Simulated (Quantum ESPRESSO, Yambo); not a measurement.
SiC (F-43m), treated twice.

Symmetry: F-43m, No. 216, cubic system. The conventional cell has a = 4.358 Å, b = 4.358 Å, c = 4.358 Å, α = 90.00°, β = 90.00°, γ = 90.00°. Nearest to Si lie 4 C at 1.89 Å. C has 4 Si at 1.89 Å nearest. Farther neighbours are not listed.

```
Si C
1.0
     0.00000    2.17900    2.17900
     2.17900    0.00000    2.17900
     2.17900    2.17900    0.00000
Si C
1 1
Direct
  0.00000 0.00000 0.00000
  0.25000 0.25000 0.25000
```

The cell and positions come from the Crystallography Open Database and are kept as given unless a step says otherwise.

The first (Yambo, G0W0 on PBE, norm-conserving files, 4×4×4 mesh, 90 bands, screening to 210.9 eV, Godby-Needs plasmon pole) moved the gap on the mesh from 1.36 eV to 2.07 eV.

Q: What gap does the second give (Yambo, evGW on PBE, norm-conserving files, 4×4×4 mesh, 90 bands, screening to 210.9 eV, Godby-Needs plasmon pole, carried to self-consistency)?

2.36 eV, that is +0.29 eV from the first. Updating W too weakens the screening and widens the gap further.

The 4×4×4 mesh is coarse for this cell, which bears on the long-range parts of exchange and screening.

Wall times in the study that this comes from, which may hold more runs than are used here (PBE, SiC, 2 atoms, cutoff 74 Ry), all on 4 MPI ranks of Arm Neoverse V2, shared host:

| program | run | k-mesh | bands | runs | wall time |
| --- | --- | --- | --- | --- | --- |
| Quantum ESPRESSO's pw.x | SCF | 8×8×8 | – | 1 | 1.8 s |
| Quantum ESPRESSO's pw.x | states at fixed density | 4×4×4 | 90 | 1 | 1.9 s |

Each time is that of one step. Some steps read the files of earlier runs, which need not all be listed here.

[Paths, hosts, dates, memory and timing lines, banners, echoed tables and standing remarks are left out of the program output.]

[Logs are printed without paths, hosts, clocks, repeated set-up lines and the standing remarks that a program may print on its own settings, such as how far it seeks lower states.]

[Runs of the session that timed out or met a known fault of the program may be left out.]

[Hosts, paths, dates, database ids (printed as entryN), source tags and the programs' standing remarks are cut or masked in the printed files.]

[This study's Quantum ESPRESSO runs used version 7.5.]
